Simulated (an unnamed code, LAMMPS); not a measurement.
# Settings and their price: amorphous Si (76 atoms)

Density of this cell: 2.32 g/cm³. The cell holds 76 atoms: 76 Si. Its edges and angles: a = 11.521 Å, b = 11.521 Å, c = 11.521 Å, α = 90.0°, β = 90.0°, γ = 90.0°. 76 atoms (76 Si) placed at random at 2.32 g/cm³, melted at 3500 K for 10 ps at fixed volume with the Tersoff potential (Tersoff, Phys. Rev. B 39, 5566 (1989)). Quenched from 3100 K to 500 K at 10 K/ps and fixed volume, annealed at 900 K for 50 ps, held 5 ps.

Geometry: as built.

Reference run: Kohn-Sham DFT, PBE, PAW (set soft_2), plane waves (unnamed code), cutoff 420 eV, Γ point, gaussian smearing of 0.025 eV.

| Quantity | Value |
| --- | --- |
| r.m.s. force component | 0.6032 eV/Å |
| pressure | -0.2113 GPa |
| spacing of highest filled and lowest empty level | 0.0968 eV |
| SCF cycles | 9 |
| time | 6.2 s on 4 threads of Intel Xeon 6975P-C (Granite Rapids), shared host |

Variants, in no order:
A. cutoff 350 eV
B. functional revPBE
C. k-mesh 2×2×2
D. functional r2SCAN (500 eV)
E. support functions low

Q: Order the variants from the smallest to the largest r.m.s. change of the forces.

E, A, B, D, C.

```
                      variant  Δ force, r.m.s. (meV/Å)  share of r.m.s. force (%)
     E. support functions low                    0.266                     0.0441
             A. cutoff 350 eV                     1.32                      0.220
         B. functional revPBE                     11.8                       1.96
D. functional r2SCAN (500 eV)                     75.1                       12.5
              C. k-mesh 2×2×2                      138                       22.9
```

[Logs are printed without paths, hosts, clocks, repeated set-up lines and the standing remarks that a program may print on its own settings, such as how far it seeks lower states.]

[Hosts, paths, dates, database ids (printed as entryN), source tags and the programs' standing remarks are cut or masked in the printed files.]
